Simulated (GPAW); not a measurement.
# Optical spectrum of CaRu2N2, level by level, part 2 of 2

How far do the settings move the optical read-outs of CaRu2N2?

GPAW 26.7.0; DFT, revPBE, plane-wave PAW (GPAW data sets), scalar-relativistic, RPA, optical limit.

So far. Step 4 (Dielectric function, RPA): The Im ε (E ∥ x) has a distinct peak at 2.66 eV.  Step 5 (ALDA kernel): The Im ε (base run) has a distinct peak at 2.66 eV. 

**7. Another setting tried**

In this try the input is made faulty on purpose, to show what that does.

df.py

```python
from gpaw.response.df import DielectricFunction

df = DielectricFunction('full.gpw', frequencies={'type': 'nonlinear', 'domega0': 0.03, 'omega2': 8},
                        ecut=80,
                        eta=0.1,
                        nbands=27,
                        rate=0.1,
                        txt='df.txt')
for direction in ['x']:
    df.get_dielectric_function(xc='RPA', direction=direction, filename=f'df_{direction}.csv')
```

Run with:

```bash
$ OMP_NUM_THREADS=1 python df.py
```

Numbers of over 12 decimals in the logs are rounded to 6 here.

What it wrote:

```text
Using integrator: PointIntegrator
NonLinearFrequencyDescriptor(from 0.000 to 75.754 eV, 514 points)
Nonperiodic BCs:  [False False False]
Using integrator: PointIntegrator
NonLinearFrequencyDescriptor(from 0.000 to 75.754 eV, 514 points)
Nonperiodic BCs:  [False False False]
Using integrator: PointIntegrator

Calculating chi0 body with:
    Ground state adapter containing:
    Number of spins: 1
    Number of kpoints: 864
    Number of irreducible kpoints: 242
    Number of completely occupied states: 23
    Number of partially occupied states: 28

    Linear response parametrization:
    q_c: [0.0, 0.0, 0.0]
    Number of frequency points: 514
    Planewave cutoff: 80.0
    Number of bands: 27
    Number of planewaves: 101
    Broadening (eta): 0.1

Integrating chi0 body.

Symmetries of q_c:
    Direct symmetries (Uq -> q): 4
    Indirect symmetries (TUq -> q): 0
In total 4 allowed symmetries.

242 groups of equivalent kpoints. 71.990741% reduction.

Integral kind: spectral function

Calculating chi0 optical extensions with:
    Ground state adapter containing:
    Number of spins: 1
    Number of kpoints: 864
    Number of irreducible kpoints: 242
    Number of completely occupied states: 23
    Number of partially occupied states: 28

    Linear response parametrization:
    Number of frequency points: 514
    Planewave cutoff: 80.0
    Number of bands: 27
    Number of planewaves: 101
    Broadening (eta): 0.1
Integrating chi0 head and wings.

Symmetries of q_c:
    Direct symmetries (Uq -> q): 4
    Indirect symmetries (TUq -> q): 0
In total 4 allowed symmetries.

242 groups of equivalent kpoints. 71.990741% reduction.

Integral kind: spectral function wings

Calculating drude chi0 with:
    Number of frequency points:514
    Plasma frequency decay rate: 0.1 eV

    Ground state adapter containing:
    Number of spins: 1
    Number of kpoints: 864
    Number of irreducible kpoints: 242
    Number of completely occupied states: 23
    Number of partially occupied states: 28

Symmetries of q_c:
    Direct symmetries (Uq -> q): 4
    Indirect symmetries (TUq -> q): 0
In total 4 allowed symmetries.

242 groups of equivalent kpoints. 71.990741% reduction.

Integral kind: intraband
Plasma frequency:
[[3.69-0.j   0.  +0.j   0.  -0.57j]
 [0.  +0.j   3.4 +0.j   0.  +0.j  ]
 [0.  -0.57j 0.  +0.j   3.04-0.j  ]]
```

Wall time 61 s (1 thread of Intel Xeon Platinum 8259CL at 2.50GHz (Skylake/Cascade Lake), shared host); peak memory 0.54 GiB.

The run finished. A setting was moved off its sound value on purpose, so it serves as a test and not as the result.

The fault put into the input: too few bands in the response.

The cure is to go back to the base run's input.

The Im ε has structure finer than the step of the table below, so its rows give means over 1 eV, whole bins alone (the curve runs from 0.305 to 18.7 eV). Peaks (eV: height): this run 2.6: 4.44, 3.1: 4.62, 5.4: 1.26.

The runs together. The Im ε by photon energy; means over each step:

| photon energy (eV) | sound run | this run |
| --- | --- | --- |
| 1 | 48.4 | 26.5 |
| 2 | 16.4 | 3.72 |
| 3 | 13.9 | 4.00 |
| 4 | 8.13 | 0.917 |
| 5 | 5.86 | 0.963 |
| 6 | 4.25 | 0.780 |
| 7 | 4.53 | 0.403 |
| 8 | 3.52 | 0.128 |
| 9 | 2.78 | 0.0244 |
| 10 | 2.47 | 0.0141 |
| 11 | 2.28 | 0.00982 |
| 12 | 2.36 | 0.00728 |
| 13 | 1.49 | 0.00568 |
| 14 | 1.30 | 0.00482 |
| 15 | 1.16 | 0.0123 |
| 16 | 1.22 | 0.0225 |
| 17 | 1.09 | 0.00715 |
| 18 | 1.04 | 0.00284 |

**8. Local-field cutoff, 20 eV**

Local fields come from the short-wavelength part of the response; the cutoff sets how many plane waves describe it.

df.py

```python
from gpaw.response.df import DielectricFunction

df = DielectricFunction('full.gpw', frequencies={'type': 'nonlinear', 'domega0': 0.03, 'omega2': 8},
                        ecut=20,
                        eta=0.1,
                        nbands=49,
                        rate=0.1,
                        txt='df.txt')
for direction in ['z']:
    df.get_dielectric_function(xc='RPA', direction=direction, filename=f'df_{direction}.csv')
```

Run with:

```bash
$ OMP_NUM_THREADS=1 python df.py
```

What it wrote:

```text
Using integrator: PointIntegrator
NonLinearFrequencyDescriptor(from 0.000 to 93.938 eV, 535 points)
Nonperiodic BCs:  [False False False]
Using integrator: PointIntegrator
NonLinearFrequencyDescriptor(from 0.000 to 93.938 eV, 535 points)
Nonperiodic BCs:  [False False False]
Using integrator: PointIntegrator

Calculating chi0 body with:
    Ground state adapter containing:
    Number of spins: 1
    Number of kpoints: 864
    Number of irreducible kpoints: 242
    Number of completely occupied states: 23
    Number of partially occupied states: 28

[...]
Integral kind: spectral function wings

Calculating drude chi0 with:
    Number of frequency points:535
    Plasma frequency decay rate: 0.1 eV

    Ground state adapter containing:
    Number of spins: 1
    Number of kpoints: 864
    Number of irreducible kpoints: 242
    Number of completely occupied states: 23
    Number of partially occupied states: 28

Symmetries of q_c:
    Direct symmetries (Uq -> q): 4
    Indirect symmetries (TUq -> q): 0
In total 4 allowed symmetries.

242 groups of equivalent kpoints. 71.990741% reduction.

Integral kind: intraband
Plasma frequency:
[[3.69-0.j   0.  +0.j   0.  -0.57j]
 [0.  +0.j   3.4 +0.j   0.  +0.j  ]
 [0.  -0.57j 0.  +0.j   3.04-0.j  ]]
```

Wall time 2.1 min (1 thread); peak memory 0.31 GiB.

This step gave:

| Property | Result |
| --- | --- |
| centre of weight of the main loss peak, E along z | 14.07 eV |

The local-field cutoff is low, so local fields may not be converged.

The Im ε has structure finer than the step of the table below, so its rows give means over 0.5 eV, whole bins alone (the curve runs from 0.305 to 18.7 eV). Peaks (eV: height): base run 4.20: 7.91, 6.33: 5.79, 8.83: 4.73, 11.03: 4.21; local-field cutoff, 20 eV 4.20: 8.23, 6.07: 6.29, 8.77: 5.25.

The runs together. The Im ε by photon energy; means over each step:

| photon energy (eV) | base run | local-field cutoff, 20 eV |
| --- | --- | --- |
| 1.0 | 25.5 | 25.2 |
| 1.5 | 8.07 | 8.02 |
| 2.0 | 6.52 | 6.26 |
| 2.5 | 4.60 | 4.51 |
| 3.0 | 3.86 | 3.89 |
| 3.5 | 4.12 | 4.32 |
| 4.0 | 6.41 | 6.75 |
| 4.5 | 5.96 | 6.02 |
| 5.0 | 4.47 | 4.74 |
| 5.5 | 5.11 | 5.51 |
| 6.0 | 5.54 | 6.09 |
| 6.5 | 5.39 | 5.83 |
| 7.0 | 4.88 | 5.30 |
| 7.5 | 4.61 | 4.94 |
| 8.0 | 3.89 | 4.19 |
| 8.5 | 4.10 | 4.55 |
| 9.0 | 4.52 | 4.91 |
| 9.5 | 3.51 | 3.77 |
| 10.0 | 3.25 | 3.72 |
| 10.5 | 3.45 | 3.84 |
| 11.0 | 3.98 | 3.90 |
| 11.5 | 2.91 | 2.47 |
| 12.0 | 1.96 | 1.82 |
| 12.5 | 1.83 | 1.77 |
| 13.0 | 1.44 | 1.44 |
| 13.5 | 1.11 | 1.08 |
| 14.0 | 0.941 | 0.838 |
| 14.5 | 0.765 | 0.769 |
| 15.0 | 0.773 | 0.985 |
| 15.5 | 0.953 | 1.36 |
| 16.0 | 1.14 | 1.55 |
| 16.5 | 1.34 | 1.64 |
| 17.0 | 1.38 | 1.58 |
| 17.5 | 1.15 | 1.33 |
| 18.0 | 1.06 | 1.28 |

**9. What came out**

**Reading.** The carriers' damping of 0.1 eV is typed, not computed; it shapes the response at the lowest energies. The curves end at 19 eV, about where the summed bands run out. In this version of GPAW the matrix elements of the optical limit are incomplete, which can lower ε − 1 by up to a tenth where first-row anions or d states rule, and shift it by more in d metals. GPAW's carrier term has the form −ωp²/(ω + i·rate)², which damps like twice the rate and fails at low energy, so the curves leave the lowest energies out. In the base run the sum runs over mesh points 0.19 Å⁻¹ apart with no interpolation, so peaks are partly noise of the mesh, and the Drude plasma energy, a sum over the Fermi surface, isn't converged.

[Machine, clock and banner lines and Python warnings are left out of the logs.]

[Logs are printed without paths, hosts, clocks, repeated set-up lines and the standing remarks that a program may print on its own settings, such as how far it seeks lower states.]

[Hosts, paths, dates, database ids (printed as entryN), source tags and the programs' standing remarks are cut or masked in the printed files.]
